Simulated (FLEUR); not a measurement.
## TbCu: which magnetic order is lowest

Does TbCu prefer parallel or opposed moments?

Method: PBE with U = 6 eV on Tb f; all-electron FLAPW, Dirac cores, scalar-relativistic bands, in FLEUR MaX-R8.1.

## Step 1: The structure

Symmetry: Pm-3m, No. 221, cubic system. The conventional cell has a = 3.456 Å, b = 3.456 Å, c = 3.456 Å, α = 90.00°, β = 90.00°, γ = 90.00°. Nearest to Tb lie 8 Cu at 2.99 Å. Cu has 8 Tb at 2.99 Å nearest. Farther neighbours are not listed.

The cell comes from a database of computed structures and need not be the stable phase.

## Step 2: Run 1 (ferro +)

The parallel start is the test of whether parallel moments hold. The U counters the self-interaction that shrinks the moments of a localised shell.

The file n_mmp_mat seeds the f occupations with whole cubic orbitals by Hund's first rule, so that the U acts from the first pass. inpgen writes inp.xml from crystal.txt; cutoffs, mixing, functional, smearing and local orbitals are then set in the file. The k list default-1 (kpts.xml, not shown) is a Γ-centred 8×8×8 mesh; where the ranks do not divide the number of points, some are split in two of half the weight.

Contents of inp.xml:

```
<?xml version="1.0" encoding="UTF-8" standalone="no"?>
<fleurInput fleurInputVersion="0.39">
   <comment>
      TbCu
   </comment>
   <calculationSetup>
      <cutoffs Kmax="3.6" Gmax="10.8" GmaxXC="10.8" numbands="0"/>
      <scfLoop itmax="130" minDistance="0.0001" maxIterBroyd="15" imix="Anderson" alpha="0.05" precondParam="0.0" spinf="2.0" sdNocoIR="T"/>
      <coreElectrons ctail="T" frcor="F" kcrel="0" coretail_lmax="0"/>
      <xcFunctional name="pbe" relativisticCorrections="F"/>
      <magnetism jspins="2"/>
      <soc l_soc="F" theta="0.0" phi="0.0" spav="F"/>
      <expertModes spex="0" secvar="F"/>
      <geometryOptimization l_f="F" forcealpha="1.0" forcemix="BFGS" epsdisp="0.00001" epsforce="0.00001"/>
      <ldaU l_linMix="F" mixParam="0.05" spinf="1.0"/>
   </calculationSetup>
   <cell>
      <bzIntegration valenceElectrons="30.0" mode="hist" fermiSmearingEnergy="0.00293995">
         <kPointListSelection listName="default-1"/>
         <xi:include xmlns:xi="http://www.w3.org/2001/XInclude" href="kpts.xml"> </xi:include>
      </bzIntegration>
      <xi:include xmlns:xi="http://www.w3.org/2001/XInclude" href="sym.xml"> </xi:include>
      <bulkLattice scale="1.0">
         <bravaisMatrix>
            <row-1>    6.5299608500833255     0.0000000000000000     0.0000000000000000</row-1>
            <row-2>    0.0000000000000000     6.5299608500833255     0.0000000000000000</row-2>
            <row-3>    0.0000000000000000     0.0000000000000000     6.5299608500833255</row-3>
         </bravaisMatrix>
      </bulkLattice>
   </cell>
   <atomSpecies>
      <species name="Terbium (T6.001" element="Tb" atomicNumber="65">
         <mtSphere radius="2.76" gridPoints="913" logIncrement="0.015"/>
         <atomicCutoffs lmax="10" lnonsphr="8"/>
         <electronConfig flipSpins="F">
            <coreConfig>(1s1/2) (2s1/2) (2p1/2) (2p3/2) (3s1/2) (3p1/2) (3p3/2) (4s1/2) (3d3/2) (3d5/2) (4p1/2) (4p3/2) (4d3/2) (4d5/2)</coreConfig>
            <valenceConfig>(5s1/2) (5p1/2) (5p3/2) (6s1/2) (4f5/2) (4f7/2)</valenceConfig>
            <stateOccupation state="(4f5/2)" spinUp="3.0" spinDown="0.8571428571429"/>
            <stateOccupation state="(4f7/2)" spinUp="4.0" spinDown="1.1428571428571"/>
         </electronConfig>
         <energyParameters s="6" p="6" d="5" f="4"/>
         <ldaU l="3" U="6.0" J="0.0" l_amf="F"/>
         <lo type="SCLO" l="0" n="5" eDeriv="0"/>
         <lo type="SCLO" l="1" n="5" eDeriv="0"/>
      </species>
      <species name="Copper (Cu)" element="Cu" atomicNumber="29">
         <mtSphere radius="2.76" gridPoints="913" logIncrement="0.014"/>
         <atomicCutoffs lmax="10" lnonsphr="8"/>
         <electronConfig flipSpins="F">
            <coreConfig>(1s1/2) (2s1/2) (2p1/2) (2p3/2) (3s1/2) (3p1/2) (3p3/2)</coreConfig>
            <valenceConfig>(4s1/2) (3d3/2) (3d5/2)</valenceConfig>
            <stateOccupation state="(4s1/2)" spinUp="0.500000" spinDown="0.500000"/>
         </electronConfig>
         <energyParameters s="4" p="4" d="3" f="4"/>
      </species>
   </atomSpecies>
   <atomGroups>
      <atomGroup species="Terbium (T6.001">
         <relPos label="                   1">1.000/2.000 1.000/2.000 1.000/2.000</relPos>
         <force calculate="T" relaxXYZ="TTT"/>
      </atomGroup>
      <atomGroup species="Copper (Cu)">
         <relPos label="                   2">.0000000000 .0000000000 .0000000000</relPos>
         <force calculate="T" relaxXYZ="TTT"/>
      </atomGroup>
   </atomGroups>
   <output dos="F" band="F" slice="F">
      <bandDOS minEnergy="-.5*Htr" maxEnergy="0.5*Htr" sigma="0.015" storeEVData="T"/>
      <plotting iplot="0" polar="F">
         <plot TwoD="T" vec1="  1.0  0.0  0.0" vec2="  0.0  1.0  0.0" vec3="  0.0  0.0  1.0" zero="  0.0  0.0  0.0" file="plot"/>
      </plotting>
      <moessbauerParams electricFieldGradient="F" isomerShift="F" coreHyperfine="F" valenceHyperfine="F"/>
   </output>
</fleurInput>
```

Contents of crystal.txt:

```
TbCu
&input film=F cartesian=F /
3.45550647000  0.00000000000  0.00000000000
0.00000000000  3.45550647000  0.00000000000
0.00000000000  0.00000000000  3.45550647000
1.8897261246
1.0 1.0 1.0

2
65 0.50000000000  0.50000000000  0.50000000000 : 6.001
29 0.00000000000  0.00000000000  0.00000000000

&kpt div1=8 div2=8 div3=8 gamma=T /
```

The run is started by

```
> OMP_NUM_THREADS=1 inpgen -f crystal.txt > inpgen.log  # inp.xml is then edited as shown
> OMP_NUM_THREADS=1 mpirun -n 4 fleur_MPI > fleur.log
```

Log:

```text
Welcome to FLEUR        (www.flapw.de)
      MaX-Release 8.1          (www.max-centre.eu)

 ========== k-point set info ==========
 Selected k-point list: default-1
 k-point list type: mesh
 0 x 0 x 0
 Number of k points: 36

 ------------Calculation Setup---------------------------
 Number of MPI-tasks      :            4
 Number of PE/node        :            4
 Number of OMP-threads    :            1
 k-points in parallel     :            4
 pe's per k-point         :            1
 No of k-point loops      :            9
 Eigenvalue solver        :       lapack
 Number of basis functions:          240
 Approximate size of matrices (H+S) per k-point:         0.001 GB
 --------------------------------------------------------
 Iteration:     1   Distance:      48.84584272 me/bohr^3
 Iteration:     2   Distance:      36.38039092 me/bohr^3
 Iteration:     3   Distance:      35.52927596 me/bohr^3
 Iteration:     4   Distance:      31.87644340 me/bohr^3
 Iteration:     5   Distance:      24.56337758 me/bohr^3
 Iteration:     6   Distance:      17.87316504 me/bohr^3
 Iteration:     7   Distance:      16.60257357 me/bohr^3
 Iteration:     8   Distance:       3.54087987 me/bohr^3
 Iteration:     9   Distance:       2.89076330 me/bohr^3
 Iteration:    10   Distance:       1.33086328 me/bohr^3
 Iteration:    11   Distance:       1.07607728 me/bohr^3
 Iteration:    12   Distance:       0.65247634 me/bohr^3
 Iteration:    13   Distance:       0.54063084 me/bohr^3
 Iteration:    14   Distance:       0.22281444 me/bohr^3
 Iteration:    15   Distance:       0.25335047 me/bohr^3
 Iteration:    16   Distance:       0.25190297 me/bohr^3
 Iteration:    17   Distance:       0.23395185 me/bohr^3
 Iteration:    18   Distance:       0.14960215 me/bohr^3
 Iteration:    19   Distance:       0.02848876 me/bohr^3
 Iteration:    20   Distance:       0.02177578 me/bohr^3
 Iteration:    21   Distance:       0.00356857 me/bohr^3
 Iteration:    22   Distance:       0.00367124 me/bohr^3
 Iteration:    23   Distance:       0.00232716 me/bohr^3
 Iteration:    24   Distance:       0.00043708 me/bohr^3
 Iteration:    25   Distance:       0.00009179 me/bohr^3

 ********************************************************************
 Run finished successfully
 Stop message:
   all done
 ********************************************************************

--- out.xml (last complete iteration) ---
<iteration numberForCurrentRun="   25" overallNumber="   25">
         [... left out ...]
         <bandgap value="0.0071700013" units="eV"/>
         <sumValenceSingleParticleEnergies value="-2.4709370191" units="Htr"/>
         <FermiEnergy value="0.3177531698" units="Htr"/>
         <valenceDensity>
            <mtCharges spin="1">
               <mtCharge atomType="1" total="11.5859537" s="1.1187982" p="2.9919978" d="0.4989948" f="6.9734625"/>
               <mtCharge atomType="2" total="5.4883341" s="0.4341238" p="0.3065328" d="4.7358597" f="0.0078881"/>
            </mtCharges>
            <mtCharges spin="2">
               <mtCharge atomType="1" total="5.4455427" s="1.1063609" p="2.9663799" d="0.3537149" f="1.0164920"/>
               <mtCharge atomType="2" total="5.4881657" s="0.4467389" p="0.2952197" d="4.7367941" f="0.0064093"/>
            </mtCharges>
            <spinDependentCharge spin="1" total="18.1186560" interstitial="1.0443682" mtSpheres="17.0742878"/>
            <spinDependentCharge spin="2" total="11.8813440" interstitial="0.9476355" mtSpheres="10.9337085"/>
            <totalCharge value="30.0000000000"/>
         </valenceDensity>
         [... left out ...]
         <allElectronCharges>
            <spinDependentCharge spin="1" total="50.1186560" interstitial="1.0446448" mtSpheres="49.0740112"/>
            <spinDependentCharge spin="2" total="43.8813440" interstitial="0.9479134" mtSpheres="42.9334306"/>
            <totalCharge value="93.9999999758"/>
         </allElectronCharges>
         <magneticMomentsInMTSpheres units="muBohr">
            <globalMagMoment atomType="1" vec="0.00000   0.00000   6.14041"/>
            <localMagMoment atomType="1" vec="0.00000   0.00000   6.14041"/>
            <globalMagMoment atomType="2" vec="0.00000   0.00000   0.00017"/>
            <localMagMoment atomType="2" vec="0.00000   0.00000   0.00017"/>
         </magneticMomentsInMTSpheres>
         <moessbauerParams unitsHFF="kG" unitsIS="e/bohr^3" unitsEFG="Htr/bohr^2">
         </moessbauerParams>
         <totalEnergy value="   -13374.1499862911" units="Htr">
            <sumOfEigenvalues value="    -8154.4912634540">
               <coreElectrons value="-8152.0203264350"/>
               <valenceElectrons value="-2.4709370191"/>
            </sumOfEigenvalues>
            <densityCoulombPotentialIntegral value="-22231.1689400504"/>
            <densityEffectivePotentialIntegral value="-22655.5592367509"/>
            <chargeDenXCDenIntegral value="-325.0454560899"/>
            <FockExchangeEnergyValence value="0.0000000000"/>
            <FockExchangeEnergyCore value="0.0000000000"/>
            <atomTypeDependentContributions atomType="1">
               <electronNucleiInteractionDifferentMTs value="14403.8692762523"/>
               <MadelungTerm value="-31.3401060853"/>
            </atomTypeDependentContributions>
            <atomTypeDependentContributions atomType="2">
               <electronNucleiInteractionDifferentMTs value="1994.9686330042"/>
               <MadelungTerm value="-5.2839756126"/>
            </atomTypeDependentContributions>
            <dftUCorrection value="-0.8739574816"/>
            <tkbTimesEntropy value="0.0011465083"/>
            <freeEnergy value="-13374.1511327994"/>
            <extrapolationTo0K value="-13374.1505595452"/>
         </totalEnergy>
         <ldaUDensityMatrix>
            <densityMatrixFor spin="1" atomType="1" uIndex="1" l="3" U="6.00000000" J="0.00000000">
               (+0.99623,+0.00000) (+0.00000,+0.00000) (+0.00000,+0.00000) (+0.00000,+0.00000) (-0.00063,+0.00000) (+0.00000,+0.00000) (+0.00000,+0.00000)
               (+0.00000,+0.00000) (+0.99608,+0.00000) (+0.00000,+0.00000) (+0.00000,+0.00000) (+0.00000,+0.00000) (+0.00096,+0.00000) (+0.00000,+0.00000)
               (+0.00000,+0.00000) (+0.00000,+0.00000) (+0.99655,+0.00000) (+0.00000,+0.00000) (+0.00000,+0.00000) (+0.00000,+0.00000) (-0.00063,+0.00000)
               (+0.00000,+0.00000) (+0.00000,+0.00000) (+0.00000,+0.00000) (+0.99574,+0.00000) (+0.00000,+0.00000) (+0.00000,+0.00000) (+0.00000,+0.00000)
               (-0.00063,+0.00000) (+0.00000,+0.00000) (+0.00000,+0.00000) (+0.00000,+0.00000) (+0.99655,+0.00000) (+0.00000,+0.00000) (+0.00000,+0.00000)
               (+0.00000,+0.00000) (+0.00096,+0.00000) (+0.00000,+0.00000) (+0.00000,+0.00000) (+0.00000,+0.00000) (+0.99608,+0.00000) (+0.00000,+0.00000)
               (+0.00000,+0.00000) (+0.00000,+0.00000) (-0.00063,+0.00000) (+0.00000,+0.00000) (+0.00000,+0.00000) (+0.00000,+0.00000) (+0.99623,+0.00000)
            </densityMatrixFor>
            <densityMatrixFor spin="2" atomType="1" uIndex="1" l="3" U="6.00000000" J="0.00000000">
               (+0.00408,+0.00000) (+0.00000,+0.00000) (+0.00000,+0.00000) (+0.00000,+0.00000) (-0.00131,+0.00000) (+0.00000,+0.00000) (+0.00000,+0.00000)
               (+0.00000,+0.00000) (+0.49787,+0.00000) (+0.00000,+0.00000) (+0.00000,+0.00000) (+0.00000,+0.00000) (-0.49210,+0.00000) (+0.00000,+0.00000)
               (+0.00000,+0.00000) (+0.00000,+0.00000) (+0.00476,+0.00000) (+0.00000,+0.00000) (+0.00000,+0.00000) (+0.00000,+0.00000) (-0.00131,+0.00000)
               (+0.00000,+0.00000) (+0.00000,+0.00000) (+0.00000,+0.00000) (+0.00307,+0.00000) (+0.00000,+0.00000) (+0.00000,+0.00000) (+0.00000,+0.00000)
               (-0.00131,+0.00000) (+0.00000,+0.00000) (+0.00000,+0.00000) (+0.00000,+0.00000) (+0.00476,+0.00000) (+0.00000,+0.00000) (+0.00000,+0.00000)
               (+0.00000,+0.00000) (-0.49210,+0.00000) (+0.00000,+0.00000) (+0.00000,+0.00000) (+0.00000,+0.00000) (+0.49787,+0.00000) (+0.00000,+0.00000)
               (+0.00000,+0.00000) (+0.00000,+0.00000) (-0.00131,+0.00000) (+0.00000,+0.00000) (+0.00000,+0.00000) (+0.00000,+0.00000) (+0.00408,+0.00000)
            </densityMatrixFor>
         </ldaUDensityMatrix>
         <ldaUDensityMatrixConvergence>
            <distance spin="1" distance="0.000000"/>
            <distance spin="2" distance="0.000001"/>
         </ldaUDensityMatrixConvergence>
         <densityConvergence units="me/bohr^3">
            <chargeDensity spin="1" distance="0.0000635994"/>
            <chargeDensity spin="2" distance="0.0000465886"/>
            <overallChargeDensity distance="0.0000632900"/>
            <spinDensity distance="0.0000917886"/>
         </densityConvergence>
      </iteration>
```

Wall time 22 s (4 MPI ranks of Arm Neoverse V1, shared host); peak memory 0.24 GiB; 89 s of CPU time.

This step gave:

- free energy: -363929.1922 eV
- program's band gap on this mesh (in a metal only a level spacing): 0.007170 eV
- magnetization: 6.237 μB
- final state: ferromagnetic
- largest moment: 6.140 μB

After 25 cycles the largest moment stands at 6.14 μB.

(Part 1 of 3 ends here.)

[Logs and program files are shortened in this print: banners, set-up blocks, solver, clock and traceback lines can be left out without a mark of their own.]

[Logs are printed without paths, hosts, clocks, repeated set-up lines and the standing remarks that a program may print on its own settings, such as how far it seeks lower states.]

[Hosts, paths, dates, database ids (printed as entryN), source tags and the programs' standing remarks are cut or masked in the printed files.]

[Where a cell is said to come from a database of computed structures, the database is the Materials Project.]
